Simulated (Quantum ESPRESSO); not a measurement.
# InP (F-43m): what a setting does to the phonons, part 4 of 8

Aim: how the phonons of InP (F-43m) move with one setting, and at what cost.

Quantum ESPRESSO 7.5; DFT LDA, scalar-relativistic, plane waves, PseudoDojo norm-conserving pseudopotentials.

So far. Step 18 (Linear response at Γ, cutoff 88 Ry): The highest optical mode without the LO-TO term lies at 304.2 cm⁻¹, +0.0 from the run before. Step 19 (The series together: ecutwfc): The loosest runs are far off; in its optical modes the run next to the reference lies 0.00 cm⁻¹ from it. The relaxed cell has a = 5.823 Å (conventional setting).

The database entry behind the starting cell differs from later determinations by our own check (0.1 to 0.3 % short, probably kX units), so it need not match the best structure at ambient conditions.

## 21. Linear response at Γ, k mesh 2×2×2

The response is a sum over the zone, so the k mesh is scanned at a fixed cell.

It starts from a fresh copy of the ground state of step 20.

File ph.in:

```
phonons
 &inputph
    prefix='x',
    outdir='./tmp',
    fildyn='s.dyn',
    tr2_ph=1.0d-18,
    epsil=.true.,
 /
0.000000000000 0.000000000000 0.000000000000
```

On the command line:

```
$ OMP_NUM_THREADS=1 mpirun -n 4 ph.x -nk 2 -in ph.in > ph.out
```

Output:

```text
[banners, grids, parts of the stress and lines that vanish by symmetry left out]
[banner, memory and clock lines left out]
Program PHONON v.7.5

[...]
Exchange-correlation= PW
                           (   1   4   0   0   0   0   0)
[...]
kinetic-energy cut-off    =      70.0000  Ry
     charge density cut-off    =     280.0000  Ry
     convergence threshold     =      1.0E-18
[...]
Exchange-correlation= PW
                           (   1   4   0   0   0   0   0)
[...]
q = (   0.0000000   0.0000000   0.0000000 )
     25 Sym.Ops. (with q -> -q+G )
     G cutoff =  429.3527  (  13152 G-vectors)     FFT grid: ( 45, 45, 45)
     number of k points=     3
[...]
Mode symmetry, T_d (-43m)  point group:
[...]
Dielectric constant
[...]
End of electric fields calculation
          Dielectric constant in cartesian axis
          (     817.149816762       0.000000000      -0.000000000 )
[...]
Ey  (        0.00000        5.44297        0.00000 )
      Ez  (        0.00000       -0.00000        5.44297 )
           atom    2  P     Mean Z*:      -19.32709
      Ex  (      -19.32709       -0.00000       -0.00000 )
      Ey  (       -0.00000      -19.32709       -0.00000 )
      Ez  (       -0.00000       -0.00000      -19.32709 )
          Effective charges Sum: Mean:      -13.88412
[...]
Effective charges (d Force / dE) in cartesian axis with asr applied:
           atom    1  In    Mean Z*:       12.38503
[...]
atom    2  P     Mean Z*:      -12.38503
[...]
q = (    0.000000000   0.000000000   0.000000000 )
[...]
freq (    1) =      -0.064410 [THz] =      -2.148476 [cm-1]
     freq (    2) =      -0.064410 [THz] =      -2.148476 [cm-1]
     freq (    3) =      -0.064410 [THz] =      -2.148476 [cm-1]
     freq (    4) =       9.390010 [THz] =     313.217016 [cm-1]
     freq (    5) =       9.390010 [THz] =     313.217016 [cm-1]
     freq (    6) =       9.390010 [THz] =     313.217016 [cm-1]
[...]
Mode symmetry, T_d (-43m)  point group:
     freq (   1-   3) =         -2.1  [cm-1]   --> T_2  G_15 P_4   I+R
     freq (   4-   6) =        313.2  [cm-1]   --> T_2  G_15 P_4   I+R
```

Run time: 54 s. Hardware: 4 MPI ranks of Intel Xeon Platinum 8259CL at 2.50GHz (Skylake/Cascade Lake), shared host; 3.6 min of CPU time.

## 22. Self-consistent run for the response, k mesh 3×3×3

File scf.in:

```
 &control
    calculation='scf',
    prefix='x',
    outdir='./tmp',
    pseudo_dir='./pseudo',
    tprnfor=.true.,
    tstress=.true.,
 /
 &system
    ibrav=0,
    nat=2,
    ntyp=2,
    ecutwfc=70.0,
    occupations='fixed',
    nbnd=11,
 /
 &electrons
    conv_thr=1.0d-12,
    mixing_beta=0.7,
    electron_maxstep=100,
 /
ATOMIC_SPECIES
 In    114.8180  In.upf
 P      30.9738  P.upf
CELL_PARAMETERS angstrom
    -2.911347918    0.000000000    2.911347918
     0.000000000    2.911347918    2.911347918
    -2.911347918    2.911347918    0.000000000
ATOMIC_POSITIONS crystal
 In     0.000000000   0.000000000   0.000000000
 P      0.250000000   0.250000000   0.250000000
K_POINTS automatic
 3 3 3 0 0 0
```

On the command line:

```
$ OMP_NUM_THREADS=1 mpirun -n 4 pw.x -nk 4 -in scf.in > scf.out
```

Output:

```text
[banners, grids, parts of the stress and lines that vanish by symmetry left out]
[banner, memory and clock lines left out]
Program PWSCF v.7.5

[...]
kinetic-energy cutoff     =      70.0000  Ry
     charge density cutoff     =     280.0000  Ry
     scf convergence threshold =      1.0E-12
[...]
Exchange-correlation= SLA  PW   NOGX NOGC
                           (   1   4   0   0   0   0   0)
[...]
24 Sym. Ops. (no inversion) found
[...]
number of k points=     4
[...]
End of self-consistent calculation
[...]
highest occupied, lowest unoccupied level (ev):     7.2650    7.8063
!    total energy              =    -146.40664521 Ry
[...]
convergence has been achieved in  11 iterations
[...]
atom    1 type  1   force =     0.00000000    0.00000000    0.00000000
     atom    2 type  2   force =     0.00000000   -0.00000000    0.00000000
     Total force =     0.000000     Total SCF correction =     0.000000
[...]
total   stress  (Ry/bohr**3)                   (kbar)     P=        8.55
[...]
XML data file, charge density, pseudopotentials, collected wavefunctions
```

The job ended after 4.1 s (4 MPI ranks).

## 23. Zone-centre response, k mesh 3×3×3

It starts from a fresh copy of the ground state of step 22.

ph.in is that of step 21.

On the command line:

```
$ OMP_NUM_THREADS=1 mpirun -n 4 ph.x -nk 4 -in ph.in > ph.out
```

Output:

```text
[banners, grids, parts of the stress and lines that vanish by symmetry left out]
[banner, memory and clock lines left out]
Program PHONON v.7.5

[...]
Exchange-correlation= PW
                           (   1   4   0   0   0   0   0)
[...]
kinetic-energy cut-off    =      70.0000  Ry
     charge density cut-off    =     280.0000  Ry
     convergence threshold     =      1.0E-18
[...]
Exchange-correlation= PW
                           (   1   4   0   0   0   0   0)
[...]
q = (   0.0000000   0.0000000   0.0000000 )
     25 Sym.Ops. (with q -> -q+G )
     G cutoff =  429.3527  (  26301 G-vectors)     FFT grid: ( 45, 45, 45)
     number of k points=     4
[...]
Mode symmetry, T_d (-43m)  point group:
[...]
Dielectric constant
[...]
End of electric fields calculation
          Dielectric constant in cartesian axis
          (     174.805796330      -0.000000000      -0.000000000 )
[...]
Ey  (        0.00000        3.24672        0.00000 )
      Ez  (       -0.00000       -0.00000        3.24672 )
           atom    2  P     Mean Z*:       -7.81585
      Ex  (       -7.81585        0.00000       -0.00000 )
      Ey  (        0.00000       -7.81585       -0.00000 )
      Ez  (       -0.00000       -0.00000       -7.81585 )
          Effective charges Sum: Mean:       -4.56913
[...]
Effective charges (d Force / dE) in cartesian axis with asr applied:
           atom    1  In    Mean Z*:        5.53129
[...]
atom    2  P     Mean Z*:       -5.53129
[...]
q = (    0.000000000   0.000000000   0.000000000 )
[...]
freq (    1) =       0.036062 [THz] =       1.202914 [cm-1]
     freq (    2) =       0.036062 [THz] =       1.202914 [cm-1]
     freq (    3) =       0.036062 [THz] =       1.202914 [cm-1]
     freq (    4) =       9.242530 [THz] =     308.297600 [cm-1]
     freq (    5) =       9.242530 [THz] =     308.297600 [cm-1]
     freq (    6) =       9.242530 [THz] =     308.297600 [cm-1]
[...]
Mode symmetry, T_d (-43m)  point group:
     freq (   1-   3) =          1.2  [cm-1]   --> T_2  G_15 P_4   I+R
     freq (   4-   6) =        308.3  [cm-1]   --> T_2  G_15 P_4   I+R
```

The job ended after 48 s (4 MPI ranks; 3.2 min of CPU time).

## 24. Self-consistent run for the response, k mesh 4×4×4

scf.in: that of step 22 with these lines changed.

```diff
@@ -32,2 +32,2 @@
 K_POINTS automatic
- 3 3 3 0 0 0
+ 4 4 4 0 0 0
```

On the command line:

```
$ OMP_NUM_THREADS=1 mpirun -n 4 pw.x -nk 4 -in scf.in > scf.out
```

Output:

```text
[banners, grids, parts of the stress and lines that vanish by symmetry left out]
[banner, memory and clock lines left out]
Program PWSCF v.7.5

[...]
kinetic-energy cutoff     =      70.0000  Ry
     charge density cutoff     =     280.0000  Ry
     scf convergence threshold =      1.0E-12
[...]
Exchange-correlation= SLA  PW   NOGX NOGC
                           (   1   4   0   0   0   0   0)
[...]
24 Sym. Ops. (no inversion) found
[...]
number of k points=     8
[...]
End of self-consistent calculation
[...]
highest occupied, lowest unoccupied level (ev):     7.1852    7.7590
!    total energy              =    -146.42969381 Ry
[...]
convergence has been achieved in  11 iterations
[...]
atom    1 type  1   force =    -0.00000000   -0.00000000    0.00000000
     atom    2 type  2   force =     0.00000000   -0.00000000    0.00000000
     Total force =     0.000000     Total SCF correction =     0.000000
[...]
total   stress  (Ry/bohr**3)                   (kbar)     P=        1.84
[...]
XML data file, charge density, pseudopotentials, collected wavefunctions
```

It took 6.6 s on 4 MPI ranks; 26 s of CPU time.

## 25. Linear response at Γ, k mesh 4×4×4

It starts from a fresh copy of the ground state of step 24.

ph.in is that of step 23.

On the command line:

```
$ OMP_NUM_THREADS=1 mpirun -n 4 ph.x -nk 4 -in ph.in > ph.out
```

Output:

```text
[banners, grids, parts of the stress and lines that vanish by symmetry left out]
[banner, memory and clock lines left out]
Program PHONON v.7.5

[...]
Exchange-correlation= PW
                           (   1   4   0   0   0   0   0)
[...]
kinetic-energy cut-off    =      70.0000  Ry
     charge density cut-off    =     280.0000  Ry
     convergence threshold     =      1.0E-18
[...]
Exchange-correlation= PW
                           (   1   4   0   0   0   0   0)
[...]
q = (   0.0000000   0.0000000   0.0000000 )
     25 Sym.Ops. (with q -> -q+G )
     G cutoff =  429.3527  (  26301 G-vectors)     FFT grid: ( 45, 45, 45)
     number of k points=     8
[...]
Mode symmetry, T_d (-43m)  point group:
[...]
Dielectric constant
[...]
End of electric fields calculation
          Dielectric constant in cartesian axis
          (      73.224241974       0.000000000      -0.000000000 )
[...]
Ey  (       -0.00000        2.80555        0.00000 )
      Ez  (       -0.00000        0.00000        2.80555 )
           atom    2  P     Mean Z*:       -4.77314
      Ex  (       -4.77314        0.00000       -0.00000 )
      Ey  (        0.00000       -4.77314       -0.00000 )
      Ez  (        0.00000       -0.00000       -4.77314 )
          Effective charges Sum: Mean:       -1.96760
[...]
Effective charges (d Force / dE) in cartesian axis with asr applied:
           atom    1  In    Mean Z*:        3.78935
[...]
atom    2  P     Mean Z*:       -3.78935
[...]
q = (    0.000000000   0.000000000   0.000000000 )
[...]
freq (    1) =       0.015765 [THz] =       0.525878 [cm-1]
     freq (    2) =       0.015765 [THz] =       0.525878 [cm-1]
     freq (    3) =       0.015765 [THz] =       0.525878 [cm-1]
     freq (    4) =       9.168226 [THz] =     305.819099 [cm-1]
     freq (    5) =       9.168226 [THz] =     305.819099 [cm-1]
     freq (    6) =       9.168226 [THz] =     305.819099 [cm-1]
[...]
Mode symmetry, T_d (-43m)  point group:
     freq (   1-   3) =          0.5  [cm-1]   --> T_2  G_15 P_4   I+R
     freq (   4-   6) =        305.8  [cm-1]   --> T_2  G_15 P_4   I+R
```

The job ended after 82 s (4 MPI ranks; 5.4 min of CPU time).

## 26. Ground state, k mesh 6×6×6

scf.in: that of step 24 with these lines changed.

```diff
@@ -32,2 +32,2 @@
 K_POINTS automatic
- 4 4 4 0 0 0
+ 6 6 6 0 0 0
```

On the command line:

```
$ OMP_NUM_THREADS=1 mpirun -n 4 pw.x -nk 4 -in scf.in > scf.out
```

Output:

```text
[banners, grids, parts of the stress and lines that vanish by symmetry left out]
[banner, memory and clock lines left out]
Program PWSCF v.7.5

[...]
kinetic-energy cutoff     =      70.0000  Ry
     charge density cutoff     =     280.0000  Ry
     scf convergence threshold =      1.0E-12
[...]
Exchange-correlation= SLA  PW   NOGX NOGC
                           (   1   4   0   0   0   0   0)
[...]
24 Sym. Ops. (no inversion) found
[...]
number of k points=    16
[...]
End of self-consistent calculation
[...]
highest occupied, lowest unoccupied level (ev):     7.1450    7.7359
!    total energy              =    -146.43774502 Ry
[...]
convergence has been achieved in  10 iterations
[...]
atom    1 type  1   force =     0.00000000   -0.00000000   -0.00000000
     atom    2 type  2   force =    -0.00000000    0.00000000   -0.00000000
     Total force =     0.000000     Total SCF correction =     0.000000
[...]
total   stress  (Ry/bohr**3)                   (kbar)     P=       -0.16
[...]
XML data file, charge density, pseudopotentials, collected wavefunctions
```

Elapsed: 8.7 s, on 4 MPI ranks.

## 27. Linear response at Γ, k mesh 6×6×6

It starts from a fresh copy of the ground state of step 26.

ph.in is that of step 25.

On the command line:

```
$ OMP_NUM_THREADS=1 mpirun -n 4 ph.x -nk 4 -in ph.in > ph.out
```

Output:

```text
[banners, grids, parts of the stress and lines that vanish by symmetry left out]
[banner, memory and clock lines left out]
Program PHONON v.7.5

[...]
Exchange-correlation= PW
                           (   1   4   0   0   0   0   0)
[...]
kinetic-energy cut-off    =      70.0000  Ry
     charge density cut-off    =     280.0000  Ry
     convergence threshold     =      1.0E-18
[...]
Exchange-correlation= PW
                           (   1   4   0   0   0   0   0)
[...]
q = (   0.0000000   0.0000000   0.0000000 )
     25 Sym.Ops. (with q -> -q+G )
     G cutoff =  429.3527  (  26301 G-vectors)     FFT grid: ( 45, 45, 45)
     number of k points=    16
[...]
Mode symmetry, T_d (-43m)  point group:
[...]
Dielectric constant
[...]
End of electric fields calculation
          Dielectric constant in cartesian axis
          (      28.377359873       0.000000000      -0.000000000 )
[...]
Ey  (       -0.00000        2.56615       -0.00000 )
      Ez  (       -0.00000       -0.00000        2.56615 )
           atom    2  P     Mean Z*:       -3.05170
      Ex  (       -3.05170        0.00000       -0.00000 )
      Ey  (        0.00000       -3.05170       -0.00000 )
      Ez  (        0.00000        0.00000       -3.05170 )
          Effective charges Sum: Mean:       -0.48555
[...]
Effective charges (d Force / dE) in cartesian axis with asr applied:
           atom    1  In    Mean Z*:        2.80893
[...]
atom    2  P     Mean Z*:       -2.80893
[...]
q = (    0.000000000   0.000000000   0.000000000 )
[...]
freq (    1) =      -0.055021 [THz] =      -1.835318 [cm-1]
     freq (    2) =      -0.055021 [THz] =      -1.835318 [cm-1]
     freq (    3) =      -0.055021 [THz] =      -1.835318 [cm-1]
     freq (    4) =       9.128018 [THz] =     304.477906 [cm-1]
     freq (    5) =       9.128018 [THz] =     304.477906 [cm-1]
     freq (    6) =       9.128018 [THz] =     304.477906 [cm-1]
[...]
Mode symmetry, T_d (-43m)  point group:
     freq (   1-   3) =         -1.8  [cm-1]   --> T_2  G_15 P_4   I+R
     freq (   4-   6) =        304.5  [cm-1]   --> T_2  G_15 P_4   I+R
```

It took 2.5 min on 4 MPI ranks; 9.8 min of CPU time.

## 28. Self-consistent run for the response, k mesh 8×8×8

scf.in: that of step 26 with these lines changed.

```diff
@@ -32,2 +32,2 @@
 K_POINTS automatic
- 6 6 6 0 0 0
+ 8 8 8 0 0 0
```

On the command line:

```
$ OMP_NUM_THREADS=1 mpirun -n 4 pw.x -nk 4 -in scf.in > scf.out
```

Output:

```text
[banners, grids, parts of the stress and lines that vanish by symmetry left out]
[banner, memory and clock lines left out]
Program PWSCF v.7.5

[...]
kinetic-energy cutoff     =      70.0000  Ry
     charge density cutoff     =     280.0000  Ry
     scf convergence threshold =      1.0E-12
[...]
Exchange-correlation= SLA  PW   NOGX NOGC
                           (   1   4   0   0   0   0   0)
[...]
24 Sym. Ops. (no inversion) found
[...]
number of k points=    29
[...]
End of self-consistent calculation
[...]
highest occupied, lowest unoccupied level (ev):     7.1383    7.7322
!    total energy              =    -146.43866433 Ry
[...]
convergence has been achieved in  10 iterations
[...]
atom    1 type  1   force =    -0.00000000    0.00000000   -0.00000000
     atom    2 type  2   force =    -0.00000000    0.00000000    0.00000000
     Total force =     0.000000     Total SCF correction =     0.000000
[...]
total   stress  (Ry/bohr**3)                   (kbar)     P=       -0.13
[...]
XML data file, charge density, pseudopotentials, collected wavefunctions
```

Elapsed: 13 s, on 4 MPI ranks; 50 s of CPU time.

## 29. Zone-centre response, k mesh 8×8×8

It starts from a fresh copy of the ground state of step 28.

ph.in is that of step 27.

On the command line:

```
$ OMP_NUM_THREADS=1 mpirun -n 4 ph.x -nk 4 -in ph.in > ph.out
```

Output:

```text
[banners, grids, parts of the stress and lines that vanish by symmetry left out]
[banner, memory and clock lines left out]
Program PHONON v.7.5

[...]
Exchange-correlation= PW
                           (   1   4   0   0   0   0   0)
[...]
kinetic-energy cut-off    =      70.0000  Ry
     charge density cut-off    =     280.0000  Ry
     convergence threshold     =      1.0E-18
[...]
Exchange-correlation= PW
                           (   1   4   0   0   0   0   0)
[...]
q = (   0.0000000   0.0000000   0.0000000 )
     25 Sym.Ops. (with q -> -q+G )
     G cutoff =  429.3527  (  26301 G-vectors)     FFT grid: ( 45, 45, 45)
     number of k points=    29
[...]
Mode symmetry, T_d (-43m)  point group:
[...]
Dielectric constant
[...]
End of electric fields calculation
          Dielectric constant in cartesian axis
          (      18.141804050       0.000000000       0.000000000 )
[...]
Ey  (        0.00000        2.50185       -0.00000 )
      Ez  (        0.00000       -0.00000        2.50185 )
           atom    2  P     Mean Z*:       -2.65157
      Ex  (       -2.65157       -0.00000       -0.00000 )
      Ey  (       -0.00000       -2.65157        0.00000 )
      Ez  (       -0.00000        0.00000       -2.65157 )
          Effective charges Sum: Mean:       -0.14972
[...]
Effective charges (d Force / dE) in cartesian axis with asr applied:
           atom    1  In    Mean Z*:        2.57671
[...]
atom    2  P     Mean Z*:       -2.57671
[...]
q = (    0.000000000   0.000000000   0.000000000 )
[...]
freq (    1) =       0.035529 [THz] =       1.185122 [cm-1]
     freq (    2) =       0.035529 [THz] =       1.185122 [cm-1]
     freq (    3) =       0.035529 [THz] =       1.185122 [cm-1]
     freq (    4) =       9.121227 [THz] =     304.251379 [cm-1]
     freq (    5) =       9.121227 [THz] =     304.251379 [cm-1]
     freq (    6) =       9.121227 [THz] =     304.251379 [cm-1]
[...]
Mode symmetry, T_d (-43m)  point group:
     freq (   1-   3) =          1.2  [cm-1]   --> T_2  G_15 P_4   I+R
     freq (   4-   6) =        304.3  [cm-1]   --> T_2  G_15 P_4   I+R
```

Run time: 4.1 min. Hardware: 4 MPI ranks; 16 min of CPU time.

## 30. Linear response at Γ, k mesh 12×12×12

It starts from a fresh copy of the ground state of step 4.

ph.in is that of step 29.

Output:

```text
[banners, grids, parts of the stress and lines that vanish by symmetry left out]
[banner, memory and clock lines left out]
Program PHONON v.7.5

[...]
Exchange-correlation= PW
                           (   1   4   0   0   0   0   0)
[...]
kinetic-energy cut-off    =      70.0000  Ry
     charge density cut-off    =     280.0000  Ry
     convergence threshold     =      1.0E-18
[...]
Exchange-correlation= PW
                           (   1   4   0   0   0   0   0)
[...]
q = (   0.0000000   0.0000000   0.0000000 )
     25 Sym.Ops. (with q -> -q+G )
     G cutoff =  429.3527  (  26301 G-vectors)     FFT grid: ( 45, 45, 45)
     number of k points=    72
[...]
Mode symmetry, T_d (-43m)  point group:
[...]
Dielectric constant
[...]
End of electric fields calculation
          Dielectric constant in cartesian axis
          (      13.173457304      -0.000000000      -0.000000000 )
          (      -0.000000000      13.173457304      -0.000000000 )
          (       0.000000000      -0.000000000      13.173457304 )
          Effective charges (d Force / dE) in cartesian axis without acoustic sum rule applied (asr)
           atom    1  In    Mean Z*:        2.46921
      Ex  (        2.46921       -0.00000        0.00000 )
      Ey  (        0.00000        2.46921       -0.00000 )
      Ez  (        0.00000       -0.00000        2.46921 )
           atom    2  P     Mean Z*:       -2.49197
      Ex  (       -2.49197       -0.00000        0.00000 )
      Ey  (       -0.00000       -2.49197       -0.00000 )
      Ez  (        0.00000       -0.00000       -2.49197 )
          Effective charges Sum: Mean:       -0.02276
[...]
Effective charges (d Force / dE) in cartesian axis with asr applied:
           atom    1  In    Mean Z*:        2.48059
[...]
atom    2  P     Mean Z*:       -2.48059
[...]
Representation #   1 modes #   1   2   3
[...]
End of self-consistent calculation
     Convergence has been achieved
     Representation #   2 modes #   4   5   6
[...]
[... iterations left out ...]
      iter #   4   av.it.:  16.2
      thresh= 2.059E-06 alpha_mix =  0.700 |ddv_scf|^2 =  7.946E-12
```

The job ended after 8 min (4 MPI ranks).

The run was cut off at its time limit.

(Part 4 of 8 ends here.)

[Host names and launcher messages were left out of these logs when they were recorded.]

[Logs are printed without paths, hosts, clocks, repeated set-up lines and the standing remarks that a program may print on its own settings, such as how far it seeks lower states.]

[Hosts, paths, dates, database ids (printed as entryN), source tags and the programs' standing remarks are cut or masked in the printed files.]
